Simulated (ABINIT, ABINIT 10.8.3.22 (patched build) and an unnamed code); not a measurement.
## Excitons of CsCaH3 (Pm-3m): kernels and approximations

Wanted: excitons and ε₂ of CsCaH3 (Pm-3m), with cost.

Program: ABINIT 10.8.3.22 (patched build) and the unnamed code. Level of theory: LDA and many-body steps on it, plane waves. Results are calculated unless marked as measured.

This is a report of a sequence of runs, with most program output left out.

### Step 1. Starting point

It takes space group Pm-3m (No. 221, cubic). Conventional cell: a = 4.621 Å, b = 4.621 Å, c = 4.621 Å, α = 90.00°, β = 90.00°, γ = 90.00°. Nearest to Cs lie 12 H at 3.27 Å. Nearest to Ca lie 6 H at 2.31 Å. Nearest to H lie 2 Ca at 2.31 Å and 8 H at 3.27 Å and 4 Cs at 3.27 Å. Farther neighbours are not listed.

Coordinates:

```cif
data_structure
_symmetry_space_group_name_H-M 'Pm-3m'
_symmetry_Int_Tables_number 221
_cell_length_a 4.6212
_cell_length_b 4.6212
_cell_length_c 4.6212
_cell_angle_alpha 90.000
_cell_angle_beta 90.000
_cell_angle_gamma 90.000
_cell_volume 98.69
loop_
_atom_site_label
_atom_site_type_symbol
_atom_site_symmetry_multiplicity
_atom_site_Wyckoff_symbol
_atom_site_fract_x
_atom_site_fract_y
_atom_site_fract_z
_atom_site_occupancy
Cs1 Cs 1 a 0.00000 0.00000 0.00000 1
Ca1 Ca 1 b 0.50000 0.50000 0.50000 1
H1 H 3 c 0.50000 0.00000 0.50000 1
```

The cell and positions are those that the Materials Project relaxed with its own functionals (PBE, PBE+U or r2SCAN), kept fixed. Spin-orbit coupling is left out unless a step names it.

### Step 2. Empty states on the mesh, 2×2×2 mesh, 63 bands

This step: ABINIT 10.8.3.22 (patched build); DFT, LDA, plane waves, norm-conserving pseudopotentials.

The sums over transitions need many empty states on a uniform mesh; this step solves for them.

File run.abi:

```
acell 3*1.0 Angstrom
rprim 
  4.621186000000 0.000000000000 0.000000000000
  0.000000000000 4.621186000000 0.000000000000
  0.000000000000 0.000000000000 4.621186000000
ntypat 3
znucl 55 20 1
natom 5
typat 1 2 3 3 3
xred 
  0.000000000000 0.000000000000 0.000000000000
  0.500000000000 0.500000000000 0.500000000000
  0.500000000000 0.000000000000 0.500000000000
  0.000000000000 0.500000000000 0.500000000000
  0.500000000000 0.500000000000 0.000000000000
pp_dirpath "pseudos"
pseudos "Cs.upf, Ca.upf, H.upf"
ecut 31
ngkpt 2 2 2
nshiftk 1
shiftk 0 0 0
kptopt 1
chksymbreak 0
iscf -2
irdden 1
istwfk *1
nband 63
nbdbuf 4
tolwfr 1e-09
nstep 60
prtvol 0
indata_prefix "in"
outdata_prefix "out"
tmpdata_prefix "tmp"
```

Run with:

```console
abinit run.abi > log
```

This step gave:

```
gap                                                           : 2.810 eV
k of the valence top                                          : 0.5, 0.5, 0
k of the conduction bottom                                    : 0.5, 0.5, 0
least direct gap                                              : 2.810 eV
k points computed                                             : 4
lowest point of the top converged band, above the valence top : 27.24 eV
```

On this mesh the gap is 2.810 eV.

The density comes from a self-consistent run that is not shown.

### Step 3. Screening, 2×2×2 mesh, 59 bands, screening to 98 eV

The RPA dielectric matrix is built and inverted for each q.

This step: RPA screening on LDA, plane waves, norm-conserving pseudopotentials.

Changes to run.abi since step 2:

```diff
@@ -23,10 +23,11 @@
 chksymbreak 0
-iscf -2
-irdden 1
 istwfk *1
-nband 63
-nbdbuf 4
-tolwfr 1e-09
-nstep 60
-prtvol 0
+occopt 1
+irdwfk 1
+optdriver 3
+nband 59
+ecuteps 3.6
+inclvkb 2
+awtr 1
+symchi 1
 indata_prefix "in"
```

Run with:

```console
abinit run.abi > log
```

This step gave:

```yaml
eps_infinity_with_local_fields_on_this_mesh_along_the_program_s_q_direction: 4.326
the_same_without_local_fields: 4.889
plasma_frequency: 17.53 eV
plane_waves_in_the_screening_matrix: 203
```

Local fields lower ε∞ by 12 %. On a Γ-centred mesh this coarse the value itself is usually too large, while a short band sum pulls it down.

### Step 4. Self-energy, 2×2×2 mesh, 59 bands, screening to 98 eV

The self-energy is evaluated for the states that the input lists, and the levels follow from it, in one-shot runs by the linearised quasiparticle equation.

This step: G0W0 on LDA, plane waves, norm-conserving pseudopotentials.

Changes to run.abi since step 3:

```diff
@@ -26,8 +26,17 @@
 irdwfk 1
-optdriver 3
+optdriver 4
 nband 59
+gwcalctyp 0
+ecutsigx 31
+symsigma 1
+nkptgw 2
+kptgw 
+  0.5000000000 0.5000000000 0.0000000000
+  0.0000000000 0.0000000000 0.0000000000
+bdgw 
+  10 14
+  10 14
 ecuteps 3.6
-inclvkb 2
-awtr 1
-symchi 1
+irdscr 1
+ppmodel 1
 indata_prefix "in"
```

Run with:

```console
abinit run.abi > log
```

This step gave:

```
G0W0 gap on the points computed              : 5.056 eV
starting gap on the mesh                     : 2.810 eV
k of the valence top                         : 0.5, 0.5, 0
k of the conduction bottom                   : 0.5, 0.5, 0
least direct G0W0 gap on the computed points : 5.056 eV
```

The gap on the mesh goes from 2.81 eV to 5.06 eV, a correction of +2.25 eV.

The gap opens by 2.246 eV; the next steps shift the empty bands rigidly by 2.246 eV.

### Step 5. Excitons

Optical absorption needs the electron-hole interaction, solved here in a basis of vertical transitions on the mesh.

This step: Bethe-Salpeter equation on LDA with a scissors shift, plane waves, norm-conserving pseudopotentials.

Changes to run.abi since step 4:

```diff
@@ -26,17 +26,17 @@
 irdwfk 1
-optdriver 4
-nband 59
-gwcalctyp 0
-ecutsigx 31
-symsigma 1
-nkptgw 2
-kptgw 
-  0.5000000000 0.5000000000 0.0000000000
-  0.0000000000 0.0000000000 0.0000000000
-bdgw 
-  10 14
-  10 14
+optdriver 99
+bs_calctype 1
+mbpt_sciss 2.246 eV
+bs_loband 9
+nband 19
+bs_exchange_term 1
+bs_coulomb_term 11
+bs_coupling 0
+bs_algorithm 1
+bs_freq_mesh 0 11 0.1 eV
+zcut 0.15 eV
 ecuteps 3.6
+ecutwfn 15.5
+inclvkb 2
 irdscr 1
-ppmodel 1
 indata_prefix "in"
```

Run with:

```console
abinit run.abi > log
```

This step gave:

```yaml
direct_gap_of_the_transition_levels: 5.056 eV
transitions_in_the_window: 192
first_strong_exciton_over_a_fiftieth_of_the_strongest_listed: 4.192 eV
lowest_state: 4.131 eV
binding_of_the_lowest_state_below_the_direct_gap: 0.9250 eV
coulomb_term_of_one_mesh_cell: 1.023 eV
```

The binding is 0.90 times the screened Coulomb term of one mesh cell (1.02 eV), so it is not shown settled.

The lowest state lies at 4.131 eV, 0.925 eV under the direct gap.

Lines within 3 meV are set at the lowest of them, and the highest group, which the list may cut short, is left out. Exciton lines, with heights relative to the strongest:

```
position (eV)  lines merged  oscillator strength, relative
        4.131             3                            0.0
        4.192             3                            100
        5.437             1                            0.0
        5.455             2                            0.0
        5.523             3                            0.0
        5.558             3                             52
```

The ε₂ has structure finer than the step of the table below, so its rows give means over 0.5 eV, whole bins alone (the curve runs from 0 to 10.9 eV). Peaks (eV: height): BSE 4.20: 14.7, 5.60: 7.77, 6.30: 9.97, 6.90: 5.12; no electron-hole interaction 5.10: 9.85, 6.50: 5.38, 7.30: 7.90, 8.00: 8.55, 8.70: 6.23, 10.00: 2.82; Kohn-Sham, no shift 2.80: 10.6, 4.20: 5.20, 5.10: 7.63, 5.80: 9.14, 6.50: 6.00, 7.80: 2.82.

Mean over the three Cartesian directions of q; broadening 0.15 eV; transition window only. Limits: finite bands, cutoff and mesh; no spin-orbit coupling; coarse k mesh; exciton not shown settled in the k mesh. Table of ε₂ by photon energy; means over each step:

```
photon energy (eV)     BSE  no electron-hole interaction  Kohn-Sham, no shift
               0.5  0.0145                       0.00709               0.0331
               1.0  0.0312                        0.0149               0.0784
               1.5  0.0532                        0.0241                0.165
               2.0  0.0866                        0.0361                0.438
               2.5   0.147                        0.0535                 3.16
               3.0   0.288                        0.0816                 5.13
               3.5   0.841                         0.136                0.914
               4.0    6.97                         0.274                 2.46
               4.5    4.54                         0.979                 2.71
               5.0    1.38                          6.39                 5.48
               5.5    5.19                          1.74                 5.60
               6.0    5.23                          1.07                 5.00
               6.5    5.77                          3.55                 4.60
               7.0    4.15                          3.16                 1.27
               7.5    1.63                          6.05                 1.34
               8.0    1.87                          6.28                 1.34
               8.5   0.703                          4.04                0.241
               9.0    1.10                          3.00                0.135
               9.5   0.478                         0.890                0.207
              10.0   0.128                          1.90                0.618
              10.5  0.0845                         0.477                0.120
```

### Step 6. Triplet (no exchange term)

Changes to run.abi since step 5:

```diff
@@ -30,4 +30,4 @@
 bs_loband 9
-nband 19
-bs_exchange_term 1
+nband 18
+bs_exchange_term 0
 bs_coulomb_term 11
@@ -35,3 +35,3 @@
 bs_algorithm 1
-bs_freq_mesh 0 11 0.1 eV
+bs_freq_mesh 0 9 0.05 eV
 zcut 0.15 eV
```

Run with:

```console
abinit run.abi > log
```

The lowest triplet lies at 3.956 eV; without spin-orbit coupling triplets are dark, so no spectrum is read.

### Step 7. Beyond Tamm-Dancoff

Changes to run.abi since step 6:

```diff
@@ -31,5 +31,5 @@
 nband 18
-bs_exchange_term 0
+bs_exchange_term 1
 bs_coulomb_term 11
-bs_coupling 0
+bs_coupling 1
 bs_algorithm 1
```

Run with:

```console
abinit run.abi > log
```

Numbers from this step:

```
direct gap of the transition levels              : 5.056 eV
transitions in the window                        : 168
lowest state                                     : 4.13 eV
binding of the lowest state below the direct gap : 0.9260 eV
Coulomb term of one mesh cell                    : 1.023 eV
```

The binding is 0.91 times the screened Coulomb term of one mesh cell (1.02 eV), so it is not shown settled.

The lowest state lies at 4.130 eV, 0.926 eV under the direct gap.

### Step 8. RPA with local fields (no direct term)

Changes to run.abi since step 7:

```diff
@@ -30,8 +30,8 @@
 bs_loband 9
-nband 18
+nband 19
 bs_exchange_term 1
-bs_coulomb_term 11
-bs_coupling 1
-bs_algorithm 1
-bs_freq_mesh 0 9 0.05 eV
+bs_coulomb_term 0
+bs_coupling 0
+bs_algorithm 2
+bs_freq_mesh 0 11 0.1 eV
 zcut 0.15 eV
@@ -41,2 +41,4 @@
 irdscr 1
+bs_haydock_niter 300
+bs_haydock_tol -0.02 0
 indata_prefix "in"
```

Run with:

```console
abinit run.abi > log
```

Numbers from this step:

| Item | Value |
| --- | --- |
| direct gap of the transition levels | 5.056 eV |
| transitions in the window | 192 |

### Step 9. Dielectric constant by perturbation theory

This step: unnamed code; DFT, LDA, linear response to an electric field, plane waves, PAW.

ε∞ sets how strongly the crystal screens. Perturbation theory gives it with local fields and without a sum over empty bands.

File input.yaml:

```yaml
crystal:
  lattice:
    - [4.621186, 0.0, 0.0]
    - [0.0, 4.621186, 0.0]
    - [0.0, 0.0, 4.621186]
  atoms:
    - { symbol: Cs, position: [0.0, 0.0, 0.0] }
    - { symbol: Ca, position: [0.5, 0.5, 0.5] }
    - { symbol: H, position: [0.5, 0.0, 0.5] }
    - { symbol: H, position: [0.0, 0.5, 0.5] }
    - { symbol: H, position: [0.5, 0.5, 0.0] }
kpoints:
  mp_grid: { grid: [6, 6, 6] }
hamiltonian:
  xc: lda
scf:
  occupations: { method: fixed }
dielectric: {}
```

Run with:

```console
dft run input.yaml --threads 1 --pin off --max-ram 1382MiB --backend cpu --events-out ev --progress --plain --runs-dir out
```

The job ended after 23 s (1 thread; peak memory 0.52 GiB).

The field response gives a mean ε∞ of 3.63, which the model screening below takes as its input.

### Step 10. Model screening

This step: ABINIT 10.8.3.22 (patched build); Bethe-Salpeter equation on LDA with a scissors shift, plane waves, norm-conserving pseudopotentials.

Changes to run.abi since step 8:

```diff
@@ -32,3 +32,3 @@
 bs_exchange_term 1
-bs_coulomb_term 0
+bs_coulomb_term 21
 bs_coupling 0
@@ -40,3 +40,4 @@
 inclvkb 2
-irdscr 1
+mdf_epsinf 3.63
+irdden 1
 bs_haydock_niter 300
```

Run with:

```console
abinit run.abi > log
```

Numbers from this step:

- direct gap of the transition levels: 5.056 eV
- transitions in the window: 192
- Coulomb term of one mesh cell: 1.219 eV

### Step 11. Empty states on the mesh, 4×4×4 mesh, 28 bands

This step: DFT, LDA, plane waves, norm-conserving pseudopotentials.

Changes to run.abi since step 10:

```diff
@@ -18,28 +18,15 @@
 ecut 31
-ngkpt 2 2 2
+ngkpt 4 4 4
 nshiftk 1
-shiftk 0 0 0
-kptopt 1
+shiftk 0.11 0.21 0.31
+kptopt 3
 chksymbreak 0
+iscf -2
+irdden 1
 istwfk *1
-occopt 1
-irdwfk 1
-optdriver 99
-bs_calctype 1
-mbpt_sciss 2.246 eV
-bs_loband 9
-nband 19
-bs_exchange_term 1
-bs_coulomb_term 21
-bs_coupling 0
-bs_algorithm 2
-bs_freq_mesh 0 11 0.1 eV
-zcut 0.15 eV
-ecuteps 3.6
-ecutwfn 15.5
-inclvkb 2
-mdf_epsinf 3.63
-irdden 1
-bs_haydock_niter 300
-bs_haydock_tol -0.02 0
+nband 28
+nbdbuf 4
+tolwfr 1e-09
+nstep 60
+prtvol 0
 indata_prefix "in"
```

Run with:

```console
abinit run.abi > log
```

Numbers from this step:

* gap: 2.983 eV
* k of the valence top: 0.0275, -0.4475, -0.4225
* k of the conduction bottom: -0.4725, -0.4475, 0.0775
* least direct gap: 2.992 eV
* k points computed: 64
* lowest point of the top converged band, above the valence top: 9.287 eV

On this mesh the gap is 2.983 eV.

### Step 12. Denser, shifted k mesh (4×4×4)

This step: Bethe-Salpeter equation on LDA with a scissors shift, plane waves, norm-conserving pseudopotentials.

Changes to run.abi since step 11:

```diff
@@ -23,10 +23,23 @@
 chksymbreak 0
-iscf -2
+istwfk *1
+occopt 1
+irdwfk 1
+optdriver 99
+bs_calctype 1
+mbpt_sciss 2.246 eV
+bs_loband 9
+nband 20
+bs_exchange_term 1
+bs_coulomb_term 21
+bs_coupling 0
+bs_algorithm 2
+bs_freq_mesh 0 11 0.1 eV
+zcut 0.15 eV
+ecuteps 3
+ecutwfn 15.5
+inclvkb 2
+mdf_epsinf 3.63
 irdden 1
-istwfk *1
-nband 28
-nbdbuf 4
-tolwfr 1e-09
-nstep 60
-prtvol 0
+bs_haydock_niter 300
+bs_haydock_tol -0.02 0
 indata_prefix "in"
```

Run with:

```console
abinit run.abi > log
```

Numbers from this step:

- direct gap of the transition levels: 5.238 eV
- transitions in the window: 1728
- Coulomb term of one mesh cell: 0.6095 eV

[end of part 1 of 2]

[Paths, hosts, dates, memory and timing lines, banners, echoed tables and standing remarks are left out of the program output.]

[Logs are printed without paths, hosts, clocks, repeated set-up lines and the standing remarks that a program may print on its own settings, such as how far it seeks lower states.]

[Runs of the session that timed out or met a known fault of the program may be left out.]

[Hosts, paths, dates, database ids (printed as entryN), source tags and the programs' standing remarks are cut or masked in the printed files.]

[G0W0 gaps are taken among the corrected bands and points alone; a level outside them can change the order at an edge.]

[Where the unnamed code stands beside ABINIT at settings called matched, ABINIT's density can come from a denser mesh and the files from another edition; pairs whose starting gaps differed by over 0.03 eV were left out, so agreement reads better than it is.]
